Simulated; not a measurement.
# MnS (Fm-3m): how robust is the cRPA U?, part 2 of 2

What does U in MnS (Fm-3m) depend on besides the window?

Constrained RPA on PBE, plane waves, PAW.

So far. Step 6 (Changed: accuracy high): On the Mn d shell, screening brings the on-site interaction from 18.1 eV down to U = 3.53 eV. Step 8 (Changed: volume +3 %): On the Mn d shell, screening brings the on-site interaction from 18.2 eV down to U = 3.52 eV.

The database entry behind the starting cell differs from later determinations by our own check (an axis about 0.2 % short against later determinations), so it need not match the best structure at ambient conditions.

### 9. Changed: volume +6 %

The cell differs from the one that the last finished run ended in (a 3.720 → 3.756 Å, b 3.720 → 3.756 Å, c 3.720 → 3.756 Å).

input.yaml reads:

```yaml
crystal:
  lattice:
    - [0.0, -2.655581596, -2.655581596]
    - [2.655581596, 0.0, -2.655581596]
    - [2.655581596, -2.655581596, 0.0]
  atoms:
    - { symbol: Mn, position: [0.0, 0.0, 0.0] }
    - { symbol: S, position: [0.5, 0.5, 0.5] }
kpoints:
  mp_grid: { grid: [12, 12, 12] }
hamiltonian:
  xc: pbe
scf:
  occupations: { method: gaussian, width: 0.08 }
  n_extra_bands: 19
  max_iter: 150
  lower_state_search: "off"
output:
  crpa:
    kmesh: [6, 6, 6]
    target_bands: [v3, c2]
    projections: [{ species: Mn, l: d, shell: 3 }]
  local_orbitals:
    kmesh: [6, 6, 6]
    orbitals: [{ species: Mn, l: d, shell: 3 }]
    window: { bands: [v3, c2] }
    seedname: lo
```

Launch:

```console
$ dft run input.yaml --threads 4 --pin off --max-ram 14745MiB --backend cpu --events-out ev --progress --plain --runs-dir out
```

Numbers of over 12 decimals in the logs are rounded to 6 here.

The log of the run:

```text
[...]
Crystal: 2 atoms, lattice volume = 37.455 Å³
Basis set: ecut = 420 eV, 725 PW (Γ)
Bands: 30, of which v1, the nominal top of the filled ones, is band 11 counted from 1 (10 counted from 0)
Symmetry: 48 space group operations
[...]
k-points: 72 of 1728
[...]
χ-basis size per q: N_G = 126..144
[...]
screened: U = 3.5155 eV, U' = 2.5518 eV, J = 0.4769 eV
      screened d-shell averages: U_bar = F0 = 2.7446 eV, J_bar = 0.6696 eV
      screened, to within: U = 8.4e-3 eV, U' = 8.4e-3 eV, J = 6.7e-4 eV
      screened d-shell averages, to within: U_bar = 7.3e-3 eV, J_bar = 9.4e-4 eV
      bare: V = 18.2995 eV, V' = 17.0131 eV, J = 0.6087 eV
      bare d-shell averages: V_bar = F0 = 17.2704 eV, J_bar = 0.8660 eV
[...]
[key lines of the parts left out:]
SCF converged after 6 iterations
Free energy (F): -4799.346896 eV
Fermi energy:    8.907562 eV
```

Elapsed: 2.7 min, on 4 threads of Arm Neoverse V1, shared host; peak memory 0.53 GiB; 10 min of CPU time.

This step gave:

| Quantity | Value |
| --- | --- |
| U | 3.515 eV |
| U prime (inter-orbital) | 2.552 eV |
| J | 0.4769 eV |
| bare V | 18.30 eV |
| bare J | 0.6087 eV |
| stated bound on U | 0.008336 eV |
| U over bare V | 0.1921 |
| electrons in the window | 5.000 |
| head of the constrained inverse dielectric matrix | 0.1585 |
| least eigenvalue of the projection's overlap | 0.5994 |
| target functions | 5 |
| bands in the sums | 26 |
| r.m.s. miss of the model bands | 0.02487 eV |
| width of the target bands | 3.325 eV |
| weight of the projected orbitals in the window | 0.8937 |

On the Mn d shell, screening brings the on-site interaction from 18.3 eV down to U = 3.52 eV.

### 10. Changed: potentials

input.yaml, the sections that differ from step 9:

```yaml
crystal:
  lattice:
    - [0.0, -2.6045, -2.6045]
    - [2.6045, 0.0, -2.6045]
    - [2.6045, -2.6045, 0.0]
  atoms:
    - { symbol: Mn, position: [0.0, 0.0, 0.0] }
    - { symbol: S, position: [0.5, 0.5, 0.5] }
hamiltonian:
  xc: pbe
  pseudopotentials: { kind: paw, source: dft }
output:
  crpa:
    kmesh: [6, 6, 6]
    target_bands: [v3, c2]
    projections: [{ species: Mn, l: d, shell: 3 }]
# kpoints, scf: as in step 9
```

The log of the run:

```text
[...]
Crystal: 2 atoms, lattice volume = 35.335 Å³
Basis set: ecut = 720 eV, 1471 PW (Γ)
Bands: 30, of which v1, the nominal top of the filled ones, is band 11 counted from 1 (10 counted from 0)
Symmetry: 48 space group operations
[...]
k-points: 72 of 1728
[...]
χ-basis size per q: N_G = 116..138
[...]
screened: U = 3.5240 eV, U' = 2.5730 eV, J = 0.4694 eV
      screened d-shell averages: U_bar = F0 = 2.7632 eV, J_bar = 0.6596 eV
      screened, to within: U = 8.5e-3 eV, U' = 8.4e-3 eV, J = 6.3e-4 eV
      screened d-shell averages, to within: U_bar = 7.4e-3 eV, J_bar = 8.9e-4 eV
      bare: V = 18.1293 eV, V' = 16.8562 eV, J = 0.6010 eV
      bare d-shell averages: V_bar = F0 = 17.1108 eV, J_bar = 0.8556 eV
[...]
[key lines of the parts left out:]
SCF converged after 9 iterations
Free energy (F): -4799.657627 eV
Fermi energy:    10.103985 eV
```

It took 2.8 min on 4 threads; peak memory 0.72 GiB.

Numbers from this step:

```
U                                                 : 3.524 eV
U prime (inter-orbital)                           : 2.573 eV
J                                                 : 0.4694 eV
bare V                                            : 18.13 eV
bare J                                            : 0.6010 eV
stated bound on U                                 : 0.008421 eV
U over bare V                                     : 0.1944
electrons in the window                           : 5.000
head of the constrained inverse dielectric matrix : 0.1609
least eigenvalue of the projection's overlap      : 0.6031
target functions                                  : 5
bands in the sums                                 : 26
width of the target bands                         : 3.702 eV
weight of the projected orbitals in the window    : 0.8902
```

On the Mn d shell, screening brings the on-site interaction from 18.1 eV down to U = 3.52 eV.

### 11. Changed: r2SCAN

This step: constrained RPA on r2SCAN, plane waves, PAW.

Changes to input.yaml since step 10:

```diff
@@ -11,4 +11,3 @@
 hamiltonian:
-  xc: pbe
-  pseudopotentials: { kind: paw, source: dft }
+  xc: r2scan
 scf:
```

The log of the run:

```text
[...]
Crystal: 2 atoms, lattice volume = 35.335 Å³
Basis set: ecut = 500 eV, 893 PW (Γ), exchange–correlation on 108×108×108 points (64 copies of the dense FFT grid, shifted against one another)
Bands: 30, of which v1, the nominal top of the filled ones, is band 11 counted from 1 (10 counted from 0)
Symmetry: 48 space group operations
[...]
k-points: 72 of 1728
[...]
χ-basis size per q: N_G = 116..138
[...]
screened: U = 3.6582 eV, U' = 2.6831 eV, J = 0.4923 eV
      screened d-shell averages: U_bar = F0 = 2.8781 eV, J_bar = 0.6873 eV
      screened, to within: U = 6.5e-3 eV, U' = 6.5e-3 eV, J = 7.1e-4 eV
      screened d-shell averages, to within: U_bar = 5.4e-3 eV, J_bar = 9.9e-4 eV
      bare: V = 18.4823 eV, V' = 17.1940 eV, J = 0.6188 eV
      bare d-shell averages: V_bar = F0 = 17.4517 eV, J_bar = 0.8765 eV
[...]
[key lines of the parts left out:]
SCF converged after 8 iterations
Free energy (F): -4808.377886 eV
Fermi energy:    9.485355 eV
```

It took 1.9 min on 4 threads; peak memory 0.61 GiB.

This step gave:

```yaml
u: 3.658 eV
u_prime_inter_orbital: 2.683 eV
j: 0.4923 eV
bare_v: 18.48 eV
bare_j: 0.6188 eV
stated_bound_on_u: 0.006486 eV
u_over_bare_v: 0.1979
electrons_in_the_window: 5.000
head_of_the_constrained_inverse_dielectric_matrix: 0.1488
least_eigenvalue_of_the_projection_s_overlap: 0.6316
target_functions: 5
bands_in_the_sums: 26
width_of_the_target_bands: 4.328 eV
weight_of_the_projected_orbitals_in_the_window: 0.8928
```

On the Mn d shell, screening brings the on-site interaction from 18.5 eV down to U = 3.66 eV.

### 12. Changed: volume -3 %

This step: constrained RPA on PBE, plane waves, PAW.

The cell differs from the one that the last finished run ended in (a 3.683 → 3.646 Å, b 3.683 → 3.646 Å, c 3.683 → 3.646 Å).

input.yaml, the sections that differ from step 11:

```yaml
crystal:
  lattice:
    - [0.0, -2.5781901204, -2.5781901204]
    - [2.5781901204, 0.0, -2.5781901204]
    - [2.5781901204, -2.5781901204, 0.0]
  atoms:
    - { symbol: Mn, position: [0.0, 0.0, 0.0] }
    - { symbol: S, position: [0.5, 0.5, 0.5] }
hamiltonian:
  xc: pbe
output:
  crpa:
    kmesh: [6, 6, 6]
    target_bands: [v3, c2]
    projections: [{ species: Mn, l: d, shell: 3 }]
  local_orbitals:
    kmesh: [6, 6, 6]
    orbitals: [{ species: Mn, l: d, shell: 3 }]
    window: { bands: [v3, c2] }
    seedname: lo
# kpoints, scf: as in step 11
```

The log of the run:

```text
[...]
Crystal: 2 atoms, lattice volume = 34.275 Å³
Basis set: ecut = 420 eV, 645 PW (Γ)
Bands: 30, of which v1, the nominal top of the filled ones, is band 11 counted from 1 (10 counted from 0)
Symmetry: 48 space group operations
[...]
k-points: 72 of 1728
[...]
χ-basis size per q: N_G = 116..137
[...]
screened: U = 3.5260 eV, U' = 2.5790 eV, J = 0.4666 eV
      screened d-shell averages: U_bar = F0 = 2.7684 eV, J_bar = 0.6560 eV
      screened, to within: U = 8.1e-3 eV, U' = 8.1e-3 eV, J = 7.0e-4 eV
      screened d-shell averages, to within: U_bar = 6.9e-3 eV, J_bar = 9.8e-4 eV
      bare: V = 18.0294 eV, V' = 16.7637 eV, J = 0.5962 eV
      bare d-shell averages: V_bar = F0 = 17.0168 eV, J_bar = 0.8494 eV
[...]
[key lines of the parts left out:]
SCF converged after 6 iterations
Free energy (F): -4799.816161 eV
Fermi energy:    10.202395 eV
```

It took 2.3 min on 4 threads; peak memory 0.5 GiB.

Numbers from this step:

```yaml
u: 3.526 eV
u_prime_inter_orbital: 2.579 eV
j: 0.4666 eV
bare_v: 18.03 eV
bare_j: 0.5962 eV
stated_bound_on_u: 0.008037 eV
u_over_bare_v: 0.1956
electrons_in_the_window: 5.000
head_of_the_constrained_inverse_dielectric_matrix: 0.1622
least_eigenvalue_of_the_projection_s_overlap: 0.5782
target_functions: 5
bands_in_the_sums: 26
r_m_s_miss_of_the_model_bands: 0.03080 eV
width_of_the_target_bands: 3.916 eV
weight_of_the_projected_orbitals_in_the_window: 0.8812
```

On the Mn d shell, screening brings the on-site interaction from 18.0 eV down to U = 3.53 eV.

### 13. Changed: potentials

This step: constrained RPA on PBE, plane waves, norm-conserving pseudopotentials.

input.yaml, the sections that differ from step 12:

```yaml
crystal:
  lattice:
    - [0.0, -2.6045, -2.6045]
    - [2.6045, 0.0, -2.6045]
    - [2.6045, -2.6045, 0.0]
  atoms:
    - { symbol: Mn, position: [0.0, 0.0, 0.0] }
    - { symbol: S, position: [0.5, 0.5, 0.5] }
hamiltonian:
  xc: pbe
  pseudopotentials: { kind: nc }
output:
  crpa:
    kmesh: [6, 6, 6]
    target_bands: [v3, c2]
    projections: [{ species: Mn, l: d, shell: 3 }]
# kpoints, scf: as in step 12
```

The log of the run:

```text
[...]
Crystal: 2 atoms, lattice volume = 35.335 Å³
Basis set: ecut = 1306.14654 eV, 3767 PW (Γ)
Bands: 30, of which v1, the nominal top of the filled ones, is band 11 counted from 1 (10 counted from 0)
Symmetry: 48 space group operations
[...]
k-points: 72 of 1728
[...]
χ-basis size per q: N_G = 116..138
[...]
screened: U = 3.5575 eV, U' = 2.6053 eV, J = 0.4679 eV
      screened d-shell averages: U_bar = F0 = 2.7957 eV, J_bar = 0.6584 eV
      screened, to within: U = 1.2e-2 eV, U' = 1.2e-2 eV, J = 7.5e-4 eV
      screened d-shell averages, to within: U_bar = 1.0e-2 eV, J_bar = 1.1e-3 eV
      bare: V = 18.1330 eV, V' = 16.8581 eV, J = 0.6007 eV
      bare d-shell averages: V_bar = F0 = 17.1131 eV, J_bar = 0.8556 eV
[...]
[key lines of the parts left out:]
SCF converged after 10 iterations
Free energy (F): -3360.261507 eV
Fermi energy:    9.779609 eV
```

Wall time 9.9 min (4 threads); peak memory 1.1 GiB.

This step gave:

| Item | Value |
| --- | --- |
| U | 3.558 eV |
| U prime (inter-orbital) | 2.605 eV |
| J | 0.4679 eV |
| bare V | 18.13 eV |
| bare J | 0.6007 eV |
| stated bound on U | 0.01122 eV |
| U over bare V | 0.1962 |
| electrons in the window | 5.000 |
| head of the constrained inverse dielectric matrix | 0.1635 |
| least eigenvalue of the projection's overlap | 0.5953 |
| target functions | 5 |
| bands in the sums | 26 |
| width of the target bands | 3.645 eV |
| weight of the projected orbitals in the window | 0.8890 |

On the Mn d shell, screening brings the on-site interaction from 18.1 eV down to U = 3.56 eV.

### 14. Side by side

Times are wall times on 4 threads of Arm Neoverse V1, shared host, good to a factor of about two.

| run | bare V (eV) | U (eV) | J (eV) | bound on U (eV) | width (eV) | time |
| --- | --- | --- | --- | --- | --- | --- |
| target window | 18.13 | 3.526 | 0.470 | 0.0080 | 3.70 | 2.5 min |
| 4×4×4 mesh | 18.28 | 3.518 | 0.475 | 0.0077 | 3.70 | 25 s |
| 8×8×8 mesh | 18.09 | 3.513 | 0.469 | 0.0081 | 3.70 | 11 min |
| accuracy high | 18.13 | 3.527 | 0.470 | 0.0004 | 3.70 | 4.2 min |
| volume +3 % | 18.22 | 3.522 | 0.474 | 0.0082 | 3.51 | 2.6 min |
| volume +6 % | 18.30 | 3.515 | 0.477 | 0.0083 | 3.32 | 2.7 min |
| potentials | 18.13 | 3.524 | 0.469 | 0.0084 | 3.70 | 2.8 min |
| r2SCAN | 18.48 | 3.658 | 0.492 | 0.0065 | 4.33 | 1.9 min |
| volume -3 % | 18.03 | 3.526 | 0.467 | 0.0080 | 3.92 | 2.3 min |
| potentials | 18.13 | 3.558 | 0.468 | 0.0112 | 3.65 | 9.9 min |

### 15. Results

```yaml
target_window: U 3.53 eV, J 0.47 eV
4x4x4_mesh: U 3.52 eV, J 0.48 eV
8x8x8_mesh: U 3.51 eV, J 0.47 eV
accuracy_high: U 3.53 eV, J 0.47 eV
volume_plus_3: U 3.52 eV, J 0.47 eV
volume_plus_6: U 3.52 eV, J 0.48 eV
potentials: U 3.52 eV, J 0.47 eV
r2scan: U 3.66 eV, J 0.49 eV
volume_minus_3: U 3.53 eV, J 0.47 eV
potentials: U 3.56 eV, J 0.47 eV
```

In words: 4×4×4 mesh moves U by −0.01 eV (within the solver's bounds, for the mean over orbitals) at 0.17 times the time. 8×8×8 mesh moves U by −0.01 eV (within the solver's bounds, for the mean over orbitals) at 4.6 times the time. Accuracy high moves U by +0.001 eV (within the solver's bounds, for the mean over orbitals). Volume +3 % moves U by −0.004 eV (within the solver's bounds, for the mean over orbitals). Volume +6 % moves U by −0.01 eV (within the solver's bounds, for the mean over orbitals). Potentials moves U by −0.002 eV (within the solver's bounds, for the mean over orbitals). r2SCAN moves U by +0.13 eV. Volume -3 % moves U by +0.0002 eV (within the solver's bounds, for the mean over orbitals). Potentials moves U by +0.03 eV at 4.0 times the time. The printed bound covers the solver alone, not the mesh. The parent state is non-magnetic and the interaction static (zero frequency); U depends on the window and the orbitals, so it belongs to this model alone.

[Paths, hosts, dates, memory and timing lines, banners, echoed tables and standing remarks are left out of the program output.]

[Logs are printed without paths, hosts, clocks, repeated set-up lines and the standing remarks that a program may print on its own settings, such as how far it seeks lower states.]

[Runs of the session that timed out or met a known fault of the program may be left out.]

[Hosts, paths, dates, database ids (printed as entryN), source tags and the programs' standing remarks are cut or masked in the printed files.]
